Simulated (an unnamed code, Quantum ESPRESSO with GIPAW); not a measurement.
# 19F and 25Mg NMR of MgF2 (Sellaite), calculated

What would the 19F NMR spectrum of MgF2 (Sellaite) look like, and which site gives which line?

**The experiment to be reproduced.** 19F isotropic shift -197.3 ppm, 25Mg quadrupolar coupling 3.51 MHz and 25Mg asymmetry η_Q 0.32, in “NMR parameters in alkali, alkaline earth and rare earth fluorides from first principle calculations” (2011; arXiv:1105.1645). Shifts are on the scales named with the reference lines below. Signs of C_Q are not measured. The 25Mg shift is -4 ppm against aqueous Mg2+, in “NMR parameters in alkali, alkaline earth and rare earth fluorides from first principle calculations” (2011; arXiv:1105.1645).

Calculated with Quantum ESPRESSO with GIPAW 8.0dev (patched build); DFT, PBE, plane-wave PAW (pslibrary 1.0.0 recipes), scalar-relativistic, GIPAW; a patched development version of the program.

Most raw output is cut from this account.

## (1) Set-up

The structure is tetragonal, space group P4_2/mnm (No. 136). The conventional cell has a = 4.625 Å, b = 4.625 Å, c = 3.052 Å, α = 90.00°, β = 90.00°, γ = 90.00°. Mg has 6 F at 1.98 to 2.00 Å nearest. F has 3 Mg at 1.98 to 2.00 Å nearest. Farther neighbours and most contacts between anions are not listed.

The cell is an entry of the Crystallography Open Database.

## (2) The SCF step

GIPAW is a response on top of the ground state, so the wavefunctions come first. Their errors pass straight into the induced current, hence the tight threshold. No empty states are asked for: the response is solved without them. The mesh has a spacing of 0.35 Å⁻¹ at most. The PAW files were made with ld1.x from the pslibrary 1.0.0 recipes, with GIPAW reconstruction switched on (the recipe of F slightly mended, as the packaged one fails to give a sound file).

scf.in

```
&control
  calculation = 'scf'
  prefix = 'x'
  outdir = './tmp/'
  pseudo_dir = './'
/
&system
  ibrav = 0
  nat = 6
  ntyp = 2
  ecutwfc = 65
  ecutrho = 390
  nbnd = 24
/
&electrons
  conv_thr = 1.0d-10
  mixing_beta = 0.7
  electron_maxstep = 100
/
ATOMIC_SPECIES
  Mg 24.305 Mg.pbe-spnl-kjpaw_psl.1.0.0-gipaw.UPF
  F 18.998 F.pbe-n-kjpaw_psl.1.0.0-gipaw.UPF
CELL_PARAMETERS angstrom
  4.62500000 0.00000000 0.00000000
  0.00000000 4.62500000 0.00000000
  0.00000000 0.00000000 3.05200000
ATOMIC_POSITIONS crystal
  Mg 0.50000000 0.50000000 0.50000000
  Mg 0.00000000 0.00000000 0.00000000
  F 0.80300000 0.19700000 0.50000000
  F 0.69700000 0.69700000 0.00000000
  F 0.19700000 0.80300000 0.50000000
  F 0.30300000 0.30300000 0.00000000
K_POINTS automatic
  4 4 6 1 1 1
```

The run is started by

```bash
$ mpirun -np 4 pw.x -nk 4 -in scf.in > scf.out
```

It converged in 10 cycles to an estimated accuracy of 9e-11 Ry, on 9 irreducible k-points.

## (3) Shieldings

A uniform field breaks periodicity, so gipaw.x applies it as a wave of small q and takes the limit. It solves for the first-order states, builds the induced current and gets the field at each nucleus by Biot–Savart; the PAW spheres add what the smooth waves miss near the nuclei. pawproj makes the reconstruction use the PAW data sets' own projectors.

nmr.in

```
&inputgipaw
  job = 'nmr'
  prefix = 'x'
  tmp_dir = './tmp/'
  restart_mode = 'from_scratch'
  verbosity = 'low'
  q_gipaw = 0.01
  spline_ps = .true.
  conv_threshold = 1.0d-11
  use_nmr_macroscopic_shape = .false.
  pawproj(1) = .true.
  pawproj(2) = .true.
/
```

The run is started by

```bash
$ mpirun -np 4 gipaw.x -in nmr.in > nmr.out
```

The f-sum rule is met to 0.0037 of 36.9 (0.01 %). Converged shieldings require that this miss be small, but a small miss does not prove them.

From the symmetric part of each tensor, with principal values σ11 ≤ σ22 ≤ σ33: σ_iso is their mean, the span is σ33 − σ11 and the skew 3(σ_iso − σ22)/span. (gipaw.x prints an anisotropy in another convention.)

| site | atom no. | atoms in cell | σ_iso (ppm) | span (ppm) | skew |
| --- | --- | --- | --- | --- | --- |
| Mg | 1 | 2 | 562.2 | 14.0 | -0.25 |
| F | 3 | 4 | 354.9 | 37.3 | 0.12 |

The macroscopic shape term is switched off. For a spherical sample the valence susceptibility of this run would add about 9 ppm to every site, a rough estimate, since the susceptibility converges slowly and lacks part of the PAW terms. Differences within the crystal don't depend on it, but shieldings of different compounds can't be compared to better than a few ppm without it.

In this run the largest span is that of F (site symmetry m2m), with principal values 337.0, 353.5 and 374.3 ppm.

How the isotropic values are made up (ppm). The core part is that of the free atom's core; bare is the current of the smooth valence states; the last two are what the PAW spheres add to the diamagnetic and the paramagnetic current:

| site | core | bare | reconstruction, dia | reconstruction, para |
| --- | --- | --- | --- | --- |
| Mg | 412.8 | 94.4 | 169.9 | -115.0 |
| F | 306.4 | 101.3 | 43.5 | -96.4 |

## (4) Electric field gradients

25Mg has a quadrupole moment, which couples to the field gradient and broadens the lines. The gradient is a property of the ground-state density and needs no response; it is taken from a second code that counts the whole PAW charge. C_Q = eQV_zz/h, with Q = 0.1994 barn for 25Mg.

This step: DFT, PBE, plane-wave PAW, default files (PAW set soft_2), scalar-relativistic, field gradients (unnamed code), on the same atoms.

input.yaml

```yaml
crystal:
  lattice:
    - [4.625, 0.0, 0.0]
    - [0.0, 4.625, 0.0]
    - [0.0, 0.0, 3.052]
  atoms:
    - { symbol: Mg, position: [0.5, 0.5, 0.5] }
    - { symbol: Mg, position: [0.0, 0.0, 0.0] }
    - { symbol: F, position: [0.803, 0.197, 0.5] }
    - { symbol: F, position: [0.697, 0.697, 0.0] }
    - { symbol: F, position: [0.197, 0.803, 0.5] }
    - { symbol: F, position: [0.303, 0.303, 0.0] }
kpoints:
  mp_grid: { grid: [4, 4, 6] }
scf:
  occupations: { method: fixed }
hamiltonian:
  xc: pbe
  pseudopotentials: { kind: paw, frozen_core: stored }
output:
  forces: false
  stress: false
  efg: { quadrupole_moments_barn: { Mg: 0.1994 } }
  write_density: true
  write_potential: true
  elf: true
  volumetric_format: npy
```

The run is started by

```bash
$ dft run input.yaml --threads 4 --pin off --max-ram 8192MiB --backend cpu --events-out ev --progress --plain --runs-dir out
```

The job ended after 0.64 s (4 threads; peak memory 0.33 GiB; 2.1 s of CPU time).

Among nuclei of half-integer spin the second-order effect is largest for 25Mg on Mg (spin 5/2, C_Q 3.64 MHz): at 9.4 T it moves the centre of gravity of the MAS line by -135 ppm from δ_iso, and by a quarter of that at twice the field, by δ_Q = −(3/40)(C_Q/ν0)²(1 + η²/3)[I(I+1) − 3/4]/[I²(2I−1)²] × 10⁶ ppm with ν0 = 24.5 MHz.

## (5) NMR parameters by site

A shielding is counted from the bare nucleus and a shift from a reference compound, with the opposite sign. A fitted line does better than one reference, as its slope takes up part of the functional's error.

Shifts follow from reference lines fitted to measured solids with this functional and these files. 19F: δ = (115.7 − σ) / 1.171, zero at CFCl3, fitted to 6 measured values, from BaF2, CdF2, KF, LiF, NaF and ZnF2, with a scatter of 6.5 ppm r.m.s. (this compound left out) (CaF2 fall off this line, as semilocal functionals put their cations' empty d or f shells too low, and are left out), on σ without the shape term. Kinds of site that fitted badly were split off after the misses were seen, so the scatter is that of the points kept.

Covalently bonded atoms count as neighbours within 1.18 times the sum of their radii. Otherwise a cation's neighbours lie within 1.2 times its shortest bond (1.3 for large cations, each anion's radius taken off where they differ), and an anion's are the cations that count it.

| site | atom no. | atoms in cell | surroundings | bonds (Å) | δ_iso (ppm) | C_Q (MHz) | η_Q |
| --- | --- | --- | --- | --- | --- | --- | --- |
| Mg | 1 | 2 | MgF6 | 1.98 to 2.00 | - | 3.64 | 0.27 |
| F | 3 | 4 | bound to Mg3 | 1.98 to 2.00 | -204.3 | - | - |

Simulated spectrum, 19F MAS at 30 kHz, 9.4 T (376.7 MHz), lines broadened by 2 ppm; rigid lattice, with dipolar and J couplings left out: a single narrow line at -204.3 ppm.

Simulated spectrum: 25Mg fast MAS, 7.05 T (18.4 MHz), central transition to second order, lines broadened by 7.8 ppm; the axis counts ppm from the isotropic position of Mg, as −Δσ; rigid lattice, with dipolar and J couplings and satellite transitions left out.

(offset (ppm), intensity): (9, 0.00), (-12, 0.00), (-32, 0.01), (-53, 0.43), (-71, 0.48), (-92, 0.54), (-112, 0.64), (-131, 0.92), (-136, 1.00), (-151, 0.70), (-172, 0.58), (-190, 0.53), (-211, 0.50), (-231, 0.49), (-251, 0.48), (-270, 0.49), (-291, 0.52), (-311, 0.57), (-330, 0.73), (-339, 0.96), (-350, 0.64), (-370, 0.45), (-389, 0.38), (-410, 0.33), (-430, 0.09), (-450, 0.08), (-469, 0.08), (-489, 0.07), (-510, 0.07), (-528, 0.07), (-549, 0.07), (-569, 0.06), (-588, 0.06), (-608, 0.00), (-629, 0.00), (-647, 0.00)

Most prominent maxima (ppm: height): -136: 1.00, -339: 0.96.

## (6) What the settings change

Each row names what was changed: another mesh tests the sampling of the zone; another functional shows how far the paramagnetic term hangs on the exchange-correlation form; another cutoff tests the basis.

Changes of σ_iso (ppm) against the run above (PBE, cutoffs 65 and 390 Ry, mesh 4×4×6). A run is marked as doubtful where the f-sum miss passes 0.015 electrons, or that much for each three atoms in larger cells (with Tl, Pb, Hg, Bi or Sn a third of that, or a mesh spacing over 0.26 Å⁻¹), or where the susceptibility is unphysically large.

| run | f-sum miss | Mg | F |
| --- | --- | --- | --- |
| mesh 5×5×7 | 0.0038 | +0.0 | -0.1 |
| LDA | 0.0036 | -12.3 | -15.6 |
| cutoffs 45 and 390 Ry (marked) | 0.15 | -7.0 | -0.3 |
| mesh 3×3×4 (coarse on purpose) | 0.0058 | +0.2 | +1.2 |
| Wu-Cohen | 0.0036 | -2.7 | -5.0 |

The largest move is -15.6 ppm, on F, from LDA.

## (7) A bad input

For contrast, the same job on a spoilt input.

Changes to nmr.in since step 3:

```diff
@@ -1,3 +1,3 @@
 &inputgipaw
-  job = 'nmr'
+  job = 'cs'
   prefix = 'x'
```

The run is started by

```bash
$ mpirun -np 4 gipaw.x -in nmr.in > nmr.out
```

The program stopped with an error: Error in routine gipaw_main: wrong or undefined job in input. The fault: an unknown job. 

## (8) Against experiment

| quantity | site | measured | calculated | difference |
| --- | --- | --- | --- | --- |
| 19F isotropic shift (ppm) | F | -197.3 | -204.3 | -7.0 |
| 25Mg quadrupolar coupling (MHz) | Mg | 3.51 | 3.64 | +0.13 |
| 25Mg asymmetry η_Q () | Mg | 0.32 | 0.27 | -0.05 |

Without a fitted line the measured shift still tests the calculation: for an exact theory σ + δ is one number for all compounds of a nucleus, up to the shape term, which is left out of σ and differs by some ppm between compounds.

| nucleus, site | σ_iso (ppm) | measured δ (ppm) | σ + δ (ppm) | σ + δ of other compounds, same level |
| --- | --- | --- | --- | --- |
| 25Mg, Mg | 562.2 | -4 | 558.2 | MgO 556.4 |

## (9) Results

- 19F shift: -204.3 ppm
- 25Mg shielding without shape term: 562.2 ppm
- 25Mg size of C_Q: 3.64 MHz

19F has one site (bound to Mg3), with isotropic shift -204.3 ppm. For 25Mg, σ + δ is 558.2 ppm here and 556.4 ppm in MgO: with that reference and slope one the shift would be off by -1.8 ppm. Verdict on the shifts: 19F good, missed by 7 ppm at most, 1.1 times the scatter of its line. The couplings are off by up to 3.7 %, good for this level of theory. Going to mesh 5×5×7 changes no isotropic shielding by more than 0.069 ppm, so the main run is converged in that respect. A higher cutoff was not carried through on these files. The cheaper run with mesh 3×3×4 is off by 1.2 ppm on F. The largest change with the functional is 15.6 ppm in absolute shielding; part of that drops out once each functional has its own reference line. This build of gipaw.x prints that it is not audited and that its numbers are no references by themselves. It also reports spline_ps as false although the input sets it; why was not traced.

[Logs are printed without paths, hosts, clocks, repeated set-up lines and the standing remarks that a program may print on its own settings, such as how far it seeks lower states.]

[Hosts, paths, dates, database ids (printed as entryN), source tags and the programs' standing remarks are cut or masked in the printed files.]

[Where no reference line passes its bar on scatter, no shift is given, so a measured shift of this compound may stand uncompared.]
